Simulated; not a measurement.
# V_B (0) in a 54-atom cell of BP (F-43m), part 2 of 2

One charge state (0) of a vacancy in BP (F-43m), run in a cell of 54 host atoms with 1 B taken out.

Plane-wave PAW DFT, r2SCAN; relaxation and single points of a defect supercell.

So far: The starting structure; Relaxation, r2SCAN.

## 3. Single point on the relaxed structure

Level of this step: plane-wave PAW DFT, r2SCAN; single point of a neutral defect supercell on the structure relaxed with r2SCAN; PAW set soft_1.

This run also reports how far each state near the gap is spread, and the spin density at the nuclei.

The input, q0_M3.point/input.yaml:

```yaml
crystal:
  checkpoint: "../q0_M3.relax.run"
  host: checkpoint
basis:
  ecutwfc: 500
  xc_grid: 2
hamiltonian:
  xc: r2scan
  pseudopotentials: { kind: paw, paw: { folder: soft_1 } }
kpoints:
  mp_grid: { grid: [2, 2, 2], shift: [0.5, 0.5, 0.5] }
magnetization:
  spin_polarized: true
  initial_magnetization: 3
  spin_locking: { lock_magnetization: hard }
scf:
  occupations: { method: fixed }
  max_iter: 80
output:
  forces: true
  eigenvalues: true
  charged_corrections:
    epsilon: 9.31
    static_epsilon: 9.42
    defect_position: [0.666667, 0.333333, 0.666667]
  eigenstates: { localisation: true }
  populations: true
  efg: {}
checkpoint:
  read: "../q0_M3.relax.run"
  write: "../q0_M3.point.run"
  compress: false
  write_wavefunctions: false
  write_every: 100000
```

Run with:

```sh
dft run input.yaml --threads 8 --pin off --max-ram 15073MiB --backend cpu --events-out ev --progress --plain --runs-dir out
```

Numbers of over 12 decimals in the logs are rounded to 6 here.

What it wrote:

```text
[...]
crystal.checkpoint: the structure is that of <dir>, a `relax` run, at its step 7: its result, under r2scan at a charge of 0 e; 53 atoms read, 0 with a starting moment; crystal.structure_sha256 for this input is
[...]
Crystal: 53 atoms, lattice volume = 688.559 Å³
Basis set: ecut = 500 eV, 17477 PW (Γ), exchange–correlation on 150×150×150 points (8 copies of the dense FFT grid, shifted against one another)
Bands: 161, of which v1, the nominal top of the filled ones, is band 107 counted from 1 (106 counted from 0)
Symmetry: 1 space group operations
[...]
k-points: 4 of 8 (time reversal used)
[...]
Stability of the state it starts from, as read at its close in the collinear treatment: not read, because the mixer in use, unlike msr1, does not test its closes by its own steps (another_mixer); its run was given moments
Starting moments: Σ|m| = 3 μB on 53 of 53 sites; this step starts from the density that it was given
[...]
SCF iter   1: F=—  HF=-24587.233319 eV  |F-HF|=—  |Δ(HF+E_count)|=         —  Δρ=6.30e-7 (↑6.17e-7 ↓6.30e-7)  dr2=1.14e-8  dr2_τ=3.15e-11  dr2_m=4.27e-11  M=3.000 μB ∫|m|=3.136 μB  β_m=1.20  ethr=1.69e-11  ⟨swp⟩=3.6  Hψ=3055  notcnv=0
[...]
SCF iter   2: F=-24587.233319 eV  HF=-24587.233319 eV  |F-HF|=4.85e-9  |Δ(HF+E_count)|=   3.85e-9  Δρ=4.96e-7 (↑4.87e-7 ↓4.96e-7)  dr2=7.37e-9  dr2_τ=1.80e-11  dr2_m=5.79e-12  M=3.000 μB ∫|m|=3.136 μB  ethr=5.34e-12  ⟨swp⟩=3.0  Hψ=2168  notcnv=0
SCF 1 converged in 2 iterations: F = -24587.233319 eV  dr2 = 7.37e-9
[...]
this state was not tested for a lower state beside it, because the mixer in use, unlike msr1, does not test its closes by its own steps (another_mixer; see scf.mixing.algorithm and scf.lower_state_search)
SCF converged after 2 iterations
Magnetization: 3.0000 μB (108.0000 up, 105.0000 down)
Absolute magnetization: 3.1389 μB (∫|ρ↑−ρ↓|, with the PAW one-centre terms)
[...]
Per-site moments (μB) at R_I (Å): [(-0.000372697, 0.833824), (0.037115, 0.832361), (-0.000301507, 0.833764), [... 50 left out ...]
Free energy (F): -24587.233319 eV
[...]
Internal energy: -24587.233319 eV  (E = F + TS)
E sigma→0 (E₀):  -24587.233319 eV
Fermi energy:    8.080620 (↑ 8.178382, ↓ 7.397599) eV
[...]
--- Forces (eV/Å), atoms counted from 1 ---
  atom   1  B      0.00425092     0.00168248     0.00276262
  atom   2  P     -0.00347317     0.00022522    -0.00369147
  [... 2 atoms left out ...]
  atom   5  B      0.00163900     0.00383173     0.00231369
  [... 5 atoms left out ...]
  atom  11  B      0.00368373     0.00238553     0.00319546
  [... 10 atoms left out ...]
  atom  22  P      0.00067842    -0.00505843     0.00154265
  [... 1 atom left out ...]
  atom  24  P     -0.00237937    -0.00227043     0.00025338
  atom  25  B      0.00634266    -0.00032812     0.00224671
  [... 2 atoms left out ...]
  atom  28  P      0.00042321    -0.00973057     0.00042003
  [... 8 atoms left out ...]
  atom  37  B      0.00476404     0.00257455    -0.00003380
  [... 2 atoms left out ...]
  atom  40  P     -0.00159721    -0.00549589     0.00179901
  atom  41  B      0.00166903     0.00199684     0.00143456
  [... 1 atom left out ...]
  atom  43  B      0.00503115     0.00081469     0.00175977
  [... 10 atoms left out ...]
  max |Σ_I F_I| component: 5.46e-3 eV/Å
--- PAW observables at the nuclei: V_zz in 10²¹ V/m², potentials from the cell's mean, atoms counted from 1 ---
  [... 8 lines on atoms farther from the defect left out ...]
  atom   5  B  V_zz =    -0.108887   η = 0.5272   by run symmetry: allowed
            electrostatic potential = -323.879041 V   contact ρ = 485.074171 e/Å³   contact ρ_s (e/Å³): all electrons +0.029650, valence +0.041690
  [... 10 lines on atoms farther from the defect left out ...]
  atom  11  B  V_zz =    +0.120713   η = 0.3626   by run symmetry: allowed
[...]
atom  22  P  V_zz =    +0.749303   η = 0.0083   by run symmetry: allowed
[...]
atom  24  P  V_zz =    +1.372996   η = 0.1928   by run symmetry: allowed
[...]
atom  25  B  V_zz =    -0.108481   η = 0.5180   by run symmetry: allowed
[...]
atom  28  P  V_zz =    +1.367304   η = 0.1888   by run symmetry: allowed
[...]
atom  37  B  V_zz =    -0.108825   η = 0.5353   by run symmetry: allowed
[...]
atom  40  P  V_zz =    +1.372486   η = 0.1921   by run symmetry: allowed
[...]
atom  41  B  V_zz =    +0.150205   η = 0.7804   by run symmetry: allowed
[...]
atom  43  B  V_zz =    +0.121069   η = 0.3573   by run symmetry: allowed
[...]
--- Band table (eV; the first three rows and the last of 8) ---
[...]
[... further k-points left out ...]
--- Löwdin populations: 53 sites ---
  site symbol       q [e]    m [muB]
     0      B      3.5646    -0.0013
     1      P      4.3530     0.0683
  [... 2 atoms left out ...]
     4      B      3.5673     0.0109
  [... 5 atoms left out ...]
    10      B      3.5662     0.0145
  [... 10 atoms left out ...]
    21      P      4.5675     0.5474
  [... 1 atom left out ...]
    23      P      4.5449     0.5873
    24      B      3.5673     0.0109
  [... 2 atoms left out ...]
    27      P      4.5455     0.5869
  [... 8 atoms left out ...]
    36      B      3.5673     0.0109
  [... 2 atoms left out ...]
    39      P      4.5450     0.5872
    40      B      3.5649     0.0162
  [... 1 atom left out ...]
    42      B      3.5662     0.0145
  [... 10 atoms left out ...]
  spilling = 0.007912 (of n_electrons = 213.000000)
```

It took 21 s on 8 threads of Intel Xeon Platinum 8375C at 2.90GHz (Ice Lake), shared host; peak memory 5 GiB; 2.2 min of CPU time.

From eigenstates.tsv, first k-point; energies on the run's zero. The participation number counts the atoms that a state is spread over, of 53; bands count from 0.

```
spin  band  energy (eV)  occupation  participation  largest share on  share
down    99        6.424        1.00           45.5                B9   0.03
down   100        6.668        1.00           46.1               P30   0.03
down   101        6.668        1.00           46.1               P42   0.03
down   102        6.738        1.00           45.4               P47   0.04
down   103        7.397        1.00           45.0               P47   0.03
down   104        7.398        1.00           45.0               P47   0.03
down   105        8.600        0.00            5.9               P22   0.38
down   106        9.148        0.00            8.1               P40   0.29
down   107        9.149        0.00            8.1               P24   0.29
down   108        9.912        0.00           50.1               P28   0.04
down   109        9.912        0.00           50.0               P40   0.03
  up   102        6.638        1.00           39.5               P22   0.06
  up   103        7.227        1.00           35.9               P40   0.08
  up   104        7.228        1.00           35.9               P28   0.09
  up   105        7.636        1.00            7.4               P22   0.34
  up   106        8.178        1.00           11.8               P40   0.24
  up   107        8.178        1.00           11.9               P24   0.19
  up   108        9.849        0.00           51.5               P12   0.03
  up   109        9.849        0.00           51.5               P53   0.03
  up   110        9.851        0.00           51.5               P18   0.03
  up   111       10.103        0.00           47.5               P26   0.03
  up   112       10.103        0.00           47.4               P38   0.03
```

Under r2SCAN at the first k-point of a 2×2×2 shifted mesh, the highest filled state is spin up, spread over 12 of 53 atoms, and the lowest empty one, 0.42 eV above it, is spin down, spread over 6 of 53 atoms.

Valence electrons by atom (Löwdin), nearest atoms first, with the excess over far atoms of the same element, which can also hold differences between inequivalent host sites (the log counts sites from 0):

```
atom  distance from the centre (Å)  electrons  excess
 P22                          2.12      4.568   0.204
 P24                          2.13      4.545   0.182
 P40                          2.13      4.545   0.182
 P28                          2.14      4.546   0.182
 B43                          3.30      3.566   0.001
 B11                          3.30      3.566   0.001
 B37                          3.30      3.567   0.002
  B5                          3.30      3.567   0.002
```

The largest moments in the atoms' spheres: P28 0.21, P24 0.21, P40 0.21, P22 0.20, P34 0.04, P20 0.04 μB.

Isotropic hyperfine couplings from the contact spin densities (Fermi contact term with core polarisation, no dipolar part), the largest:

```
atom  isotope  distance from the centre (Å)  contact spin density (e/Å³)  A (MHz)
 P22      31P                          2.12                         2.79    249.3
 P28      31P                          2.14                         2.70    241.5
 P40      31P                          2.13                         2.70    241.3
 P24      31P                          2.13                         2.70    241.2
  P2      31P                          5.09                        0.632     56.6
 P16      31P                          5.09                        0.632     56.6
 P32      31P                          5.09                        0.632     56.5
 P34      31P                          5.09                        0.609     54.5
  P4      31P                          5.09                        0.609     54.5
 P20      31P                          5.09                        0.609     54.5
```

From the caveats of place-levels on the r2SCAN run of this state at a 2×2×2 shifted mesh, each cut to its opening words:

- charge 0 (3 μB): flagged: stability check not made

## 4. Summary of results

| Property | Result |
| --- | --- |
| charge | 0 |
| total moment | 3.00 μB, locked in the input |
| energy over the lowest state of this charge, uncorrected | 0.27 eV |
| energy gained in the first finished relaxation of this state as set up | 1.31 eV, from the randomly displaced start |
| largest displacement from the ideal sites | 0.11 Å |
| atoms nearest to the centre | P 2.12, P 2.13, P 2.13, P 2.14, B 3.30, B 3.30, B 3.30, B 3.30, B 3.31, B 3.31, B 3.31, B 3.31, B 3.31, B 3.31 Å |
| highest filled state at the first k-point | spin up, spread over 12 of 53 atoms |
| lowest empty state at the first k-point | 0.42 eV above it, spin down, spread over 6 of 53 atoms |
| largest contact hyperfine coupling | 249 MHz (31P, P22) |

What this shows: At charge 0 the cell relaxes by 1.31 eV from its start (a figure that depends in part on that start) in its first finished relaxation; after the last one (r2SCAN) atoms stand up to 0.11 Å from the ideal sites; at the first k-point the highest filled state is spread over 12 of 53 atoms and the lowest empty one lies 0.42 eV above it. place-levels (r2SCAN) holds charge 0 at 1 μB (lowest) and 3 μB (0.27 eV over the lowest), and puts (+1/0) at 0.31 eV and (0/−1) at 0.73 eV above the valence top, with a gap of 1.53 eV. Another run of this charge, with another spin or start, lies 0.27 eV lower under r2SCAN at a 2×2×2 shifted mesh, so this is not the ground state. The energy fell by 1.308 eV from the randomly displaced start; against the sites as typed, P24 ends farthest off, by 0.11 Å, once the mean shift is taken out. Limits: r2SCAN makes the gap too small and tends to spread out bound carriers.

[Logs are printed without paths, hosts, clocks, repeated set-up lines and the standing remarks that a program may print on its own settings, such as how far it seeks lower states.]

[Hosts, paths, dates, database ids (printed as entryN), source tags and the programs' standing remarks are cut or masked in the printed files.]

[A defect's name tells the site on which it was built; relaxed atoms can leave that site.]

[For some hosts the program warned that the k-mesh of the response run may be too coarse for force constants and the static dielectric constant; such warnings are not shown here.]
